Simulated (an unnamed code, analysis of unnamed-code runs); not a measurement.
# V_O-V_O (F2 centre) (+1) in a 80-atom cell of Al2O3 (R-3c), part 2 of 2

How does the lattice of Al2O3 (R-3c) respond to V_O-V_O (F2 centre) at charge +1, and which states lie at the filling edge? The model is a cell of 80 host atoms with 2 O taken out.

unnamed code; plane-wave PAW DFT, LDA; relaxation and single points of a defect supercell at fixed charge in a uniform background.

So far: Set-up; Geometry, LDA.

## (3) Single point

Level of this step: plane-wave PAW DFT, LDA; single point of a charged defect supercell on the structure relaxed with LDA (unnamed code).

This run also reports how far each state near the gap is spread, and the spin density at the nuclei.

Contents of qp1_M1.point/input.yaml:

```yaml
crystal:
  checkpoint: "../qp1_M1.relax_smeared.run"
  host: checkpoint
total_charge: 1
basis:
  ecutwfc: 420
  xc_grid: 2
hamiltonian:
  xc: lda
kpoints:
  mp_grid: { grid: [1, 1, 1] }
magnetization:
  spin_polarized: true
  initial_magnetization: 1
  spin_locking: { lock_magnetization: hard }
scf:
  occupations: { method: fermi_dirac, width: 0.01 }
  max_iter: 60
output:
  forces: true
  eigenvalues: true
  charged_corrections:
    epsilon: [3.26, 3.26, 3.22]
    static_epsilon: [9.13, 9.13, 11.02]
    defect_position: [0.451464, 0.298536, 0.875]
  eigenstates: { localisation: true }
  populations: true
  efg: {}
checkpoint:
  write: "../qp1_M1.point.run"
  compress: false
  write_wavefunctions: false
  write_every: 100000
```

Launch:

```sh
> dft run input.yaml --threads 4 --pin off --max-ram 14131MiB --backend cpu --events-out ev --progress --plain --runs-dir out
```

Numbers of over 12 decimals in the logs are rounded to 6 here.

What it wrote:

```text
[...]
crystal.checkpoint: the structure is that of <dir>, a `relax` run, at its step 6: its result, under lda at a charge of 1 e; 78 atoms read, 0 with a starting moment; no density is read with it (checkpoint.read); crystal.structure_sha256 for this input is
[...]
Crystal: 78 atoms, lattice volume = 665.870 Å³
Basis set: ecut = 420 eV, 12965 PW (Γ), exchange–correlation on 144×144×144 points (8 copies of the dense FFT grid, shifted against one another)
Bands: 264, of which v1, the nominal top of the filled ones, is band 186 counted from 1 (185 counted from 0)
Symmetry: 1 space group operations
[...]
k-points: 1
[...]
Starting moments: Σ|m| = 1 μB on 78 of 78 sites
[...]
SCF iter   1: F=—  HF=-42121.225008 eV  |F-HF|=—  |Δ(HF+E_count)|=         —  Δρ=6.16e-2 (↑6.05e-2 ↓6.16e-2)  dr2=9.42e1  dr2_m=5.51e-2  M=1.000 μB ∫|m|=1.023 μB  β_m=0.30  ethr=3.10e-3  ⟨swp⟩=6.0  Hψ=2272  notcnv=0  defer=106
[...]
SCF iter  10: F=-42089.804974 eV  HF=-42089.804974 eV  |F-HF|=7.23e-9  |Δ(HF+E_count)|=   1.71e-8  Δρ=8.62e-7 (↑8.62e-7 ↓8.56e-7)  dr2=1.52e-8  dr2_m=4.96e-11  M=1.000 μB ∫|m|=1.046 μB  ethr=2.70e-11  ⟨swp⟩=17.0  Hψ=3450  notcnv=0
SCF 1 converged in 10 iterations: F = -42089.804974 eV  dr2 = 1.52e-8
[...]
SCF converged after 10 iterations
Stability checked in part: among states of this total moment the steps that led to this state did not find it unstable. No probe was made; neither looks for a lower state of another moment (fixed_total_moment; see scf.lower_state_search)
Magnetization: 1.0000 μB (186.0000 up, 185.0000 down)
Absolute magnetization: 1.0505 μB (∫|ρ↑−ρ↓|, with the PAW one-centre terms)
[...]
Per-site moments (μB) at R_I (Å): [(-3.424468640541118e-5, 0.760073), (0.013874, 0.754343), (-3.439510237446409e-5, 0.760054), [... 75 left out ...]
Free energy (F): -42089.804974 eV
[...]
Internal energy: -42089.804974 eV  (E = F + TS)
E sigma→0 (E₀):  -42089.804974 eV
Fermi energy:    10.753999 (↑ 11.990034, ↓ 10.190494) eV
[...]
--- Forces (eV/Å), atoms counted from 1 ---
  atom   1  Al     0.00143335     0.00170004    -0.00131817
  atom   2  Al     0.00325702     0.00911173     0.00232723
  [... 7 atoms left out ...]
  atom  10  Al     0.00565705    -0.00026681    -0.00668813
  [... 1 atom left out ...]
  atom  12  Al     0.00452732    -0.00437483     0.00717713
  [... 3 atoms left out ...]
  atom  16  O     -0.00193237     0.00011843    -0.00087546
  atom  17  O      0.00034797    -0.00090021    -0.00076988
  [... 19 atoms left out ...]
  atom  37  O     -0.00084452     0.00008420    -0.00064351
  atom  38  O      0.00233051     0.00114378    -0.00192094
  [... 4 atoms left out ...]
  atom  43  Al    -0.00761995    -0.00007095    -0.00483163
  [... 7 atoms left out ...]
  atom  51  Al    -0.00322769    -0.00156144     0.00293730
  [... 4 atoms left out ...]
  atom  56  O      0.00265331     0.00333229     0.00358653
  [... 1 atom left out ...]
  atom  58  O      0.00286528     0.00169527    -0.00051958
  [... 20 atoms left out ...]
  max |Σ_I F_I| component: 6.50e-6 eV/Å
--- PAW observables at the nuclei: V_zz in 10²¹ V/m², potentials from the cell's mean, atoms counted from 1 ---
  [... 18 lines on atoms farther from the defect left out ...]
  atom  10  Al V_zz =    -0.906185   η = 0.3011   by run symmetry: allowed
            electrostatic potential = -1232.082062 V   contact ρ = 9980.051081 e/Å³   contact ρ_s (e/Å³): all electrons -0.155859, valence -0.138987
  [... 2 lines on atoms farther from the defect left out ...]
  atom  12  Al V_zz =    -0.905965   η = 0.2979   by run symmetry: allowed
[...]
atom  16  O  V_zz =    -4.297987   η = 0.8337   by run symmetry: allowed
[...]
atom  17  O  V_zz =    -4.139501   η = 0.6749   by run symmetry: allowed
[...]
atom  37  O  V_zz =    -4.296508   η = 0.8351   by run symmetry: allowed
[...]
atom  38  O  V_zz =    -3.717157   η = 0.0751   by run symmetry: allowed
[...]
atom  43  Al V_zz =    +2.094105   η = 0.3040   by run symmetry: allowed
[...]
atom  51  Al V_zz =    +2.087533   η = 0.3047   by run symmetry: allowed
[...]
atom  56  O  V_zz =    -4.142391   η = 0.6736   by run symmetry: allowed
[...]
atom  58  O  V_zz =    -3.776794   η = 0.2859   by run symmetry: allowed
[...]
F Makov-Payne    = n/a  (the rows are of the electrons' constant alone; dft place-levels tells what screens the charge)
[...]
--- Band table (eV) ---
[...]
--- Löwdin populations: 78 sites ---
  site symbol       q [e]    m [muB]
     0     Al      1.7328     0.0006
     1     Al      1.8498     0.1346
  [... 7 atoms left out ...]
     9     Al      1.9850     0.0820
  [... 1 atom left out ...]
    11     Al      1.9850     0.0820
  [... 3 atoms left out ...]
    15      O      6.7664     0.0199
    16      O      6.7720     0.0054
  [... 19 atoms left out ...]
    36      O      6.7665     0.0198
    37      O      6.7718     0.0048
  [... 4 atoms left out ...]
    42     Al      1.8778     0.1304
  [... 7 atoms left out ...]
    50     Al      1.8784     0.1298
  [... 4 atoms left out ...]
    55      O      6.7720     0.0055
  [... 1 atom left out ...]
    57      O      6.7701     0.0041
  [... 20 atoms left out ...]
  spilling = 0.008282 (of n_electrons = 371.000000)
```

Elapsed: 21 s, on 4 threads of Arm Neoverse V1, shared host; peak memory 1.3 GiB.

In the SCF lines HF is the Harris–Foulkes energy and dr2 the Hartree energy of the density residual, in eV; the loop may stop once dr2 is under the threshold and the program's other checks hold. Hψ counts applications of the Hamiltonian.

States next to the filling edge at the first k-point, on the run's own zero (eigenstates.tsv). The participation number counts the atoms that a state is spread over, of 78; bands count from 0.

| spin | band | energy (eV) | occupation | participation | largest share on | share |
| --- | --- | --- | --- | --- | --- | --- |
| down | 179 | 7.167 | 1.00 | 28.1 | O27 | 0.08 |
| down | 180 | 7.171 | 1.00 | 28.8 | O34 | 0.08 |
| down | 181 | 7.338 | 1.00 | 43.4 | O28 | 0.04 |
| down | 182 | 7.345 | 1.00 | 44.7 | O78 | 0.03 |
| down | 183 | 7.377 | 1.00 | 42.3 | O39 | 0.04 |
| down | 184 | 9.352 | 1.00 | 11.5 | Al10 | 0.16 |
| down | 185 | 11.029 | 0.00 | 13.4 | Al2 | 0.12 |
| down | 186 | 13.725 | 0.00 | 23.5 | Al2 | 0.10 |
| down | 187 | 14.554 | 0.00 | 35.5 | Al72 | 0.10 |
| down | 188 | 14.712 | 0.00 | 14.3 | Al10 | 0.15 |
| down | 189 | 14.746 | 0.00 | 14.1 | Al43 | 0.16 |
| up | 180 | 7.166 | 1.00 | 27.8 | O44 | 0.08 |
| up | 181 | 7.332 | 1.00 | 43.0 | O28 | 0.04 |
| up | 182 | 7.339 | 1.00 | 44.4 | O78 | 0.03 |
| up | 183 | 7.372 | 1.00 | 41.6 | O39 | 0.05 |
| up | 184 | 9.023 | 1.00 | 12.5 | Al10 | 0.15 |
| up | 185 | 10.479 | 1.00 | 13.5 | Al2 | 0.12 |
| up | 186 | 13.501 | 0.00 | 16.0 | Al2 | 0.13 |
| up | 187 | 14.378 | 0.00 | 33.7 | Al72 | 0.07 |
| up | 188 | 14.463 | 0.00 | 14.2 | Al10 | 0.14 |
| up | 189 | 14.507 | 0.00 | 25.1 | Al43 | 0.11 |
| up | 190 | 15.443 | 0.00 | 20.3 | Al43 | 0.11 |

Under LDA at the zone centre alone, the highest filled state is spin up, spread over 14 of 78 atoms, and the lowest empty one, 0.55 eV above it, is spin down, spread over 13 of 78 atoms.

Valence electrons by atom (Löwdin), nearest atoms first, with the excess over far atoms of the same element, which can also hold differences between inequivalent host sites (the log counts sites from 0):

| atom | distance from the centre (Å) | electrons | excess |
| --- | --- | --- | --- |
| Al10 | 1.54 | 1.985 | 0.251 |
| Al12 | 1.54 | 1.985 | 0.251 |
| O38 | 2.15 | 6.772 | 0.001 |
| Al43 | 2.29 | 1.878 | 0.144 |
| Al51 | 2.30 | 1.878 | 0.145 |
| O56 | 2.32 | 6.772 | 0.001 |
| O17 | 2.32 | 6.772 | 0.001 |
| O58 | 2.55 | 6.770 | -0.001 |

The atoms' spheres hold 0.24 of the 1 μB, none over 0.02 μB.

Contact couplings A = (2/3) μ0 ge μB gN μN ρs / (2S h), for each element's most abundant magnetic isotope:

| atom | isotope | distance from the centre (Å) | contact spin density (e/Å³) | A (MHz) |
| --- | --- | --- | --- | --- |
| Al43 | 27Al | 2.29 | 0.790 | 136.4 |
| Al51 | 27Al | 2.30 | 0.789 | 136.3 |
| Al72 | 27Al | 3.03 | 0.664 | 114.6 |
| Al2 | 27Al | 3.02 | 0.663 | 114.6 |
| Al12 | 27Al | 1.54 | -0.156 | -27.0 |
| Al10 | 27Al | 1.54 | -0.156 | -26.9 |
| O16 | 17O | 2.98 | 0.136 | -12.2 |
| O37 | 17O | 2.98 | 0.135 | -12.1 |
| Al31 | 27Al | 3.49 | 0.0519 | 9.0 |
| Al23 | 27Al | 3.48 | 0.0514 | 8.9 |

From the caveats of place-levels on the LDA run of this state at the zone centre alone, each cut to its opening words:

- charge +1 (1 μB): it parts from the run at its places by a charge that spreads by about 1.9 Å along one vector (1.4 Å or more is wide), by its potential at epsilon [3.26, 3.26, [...]
- charge +1 (1 μB): its only k-point is the zone centre, where a defect's energies can be off by tenths of an eV or more

## (4) Results

```yaml
charge: +1
total_moment: 1.00 μB, locked in the input
energy_gained_in_the_first_finished_relaxation_of_this_state_as_set_up: 2.21 eV, from the randomly displaced start
largest_displacement_from_the_ideal_sites: 0.08 Å
atoms_nearest_to_the_centre: Al 1.54, Al 1.54, O 2.15, Al 2.29, Al 2.30, O 2.32, O 2.32 Å
correction_by_place_levels_image_charge_and_alignment_lda: -0.04 eV
highest_filled_state_at_the_first_k_point: spin up, spread over 14 of 78 atoms
lowest_empty_state_at_the_first_k_point: 0.55 eV above it, spin down, spread over 13 of 78 atoms
largest_contact_hyperfine_coupling: 136 MHz (27Al, Al43)
```

What this shows: At charge +1 the cell relaxes by 2.21 eV from its start (a figure that depends in part on that start) in its first finished relaxation; after the last one (LDA) atoms stand up to 0.08 Å from the ideal sites; at the first k-point the highest filled state is spread over 14 of 78 atoms and the lowest empty one lies 0.55 eV above it. place-levels (LDA) holds charge +1 at 1 μB, and puts (+2/+1) at 2.70 eV and (+1/0) at 3.05 eV above the valence top, with a gap of 6.42 eV. The energy fell by 2.211 eV from the randomly displaced start; against the sites as typed, Al2 ends farthest off, by 0.08 Å, once the mean shift is taken out. Against a neutral run at the same places, place-levels reads the difference in charge as wide (1.94 Å where it is widest against the cell, wide from 1.35 Å); the carrier so read can be that of either run. Limits: sampling at the zone centre alone can move energies of charged and open-shell states by tenths of an eV or more in cells of this size; LDA makes the gap too small and tends to spread out bound carriers.

[Logs are printed without paths, hosts, clocks, repeated set-up lines and the standing remarks that a program may print on its own settings, such as how far it seeks lower states.]

[Hosts, paths, dates, database ids (printed as entryN), source tags and the programs' standing remarks are cut or masked in the printed files.]

[A defect's name tells the site on which it was built; relaxed atoms can leave that site.]

[For some hosts the program warned that the k-mesh of the response run may be too coarse for force constants and the static dielectric constant; such warnings are not shown here.]
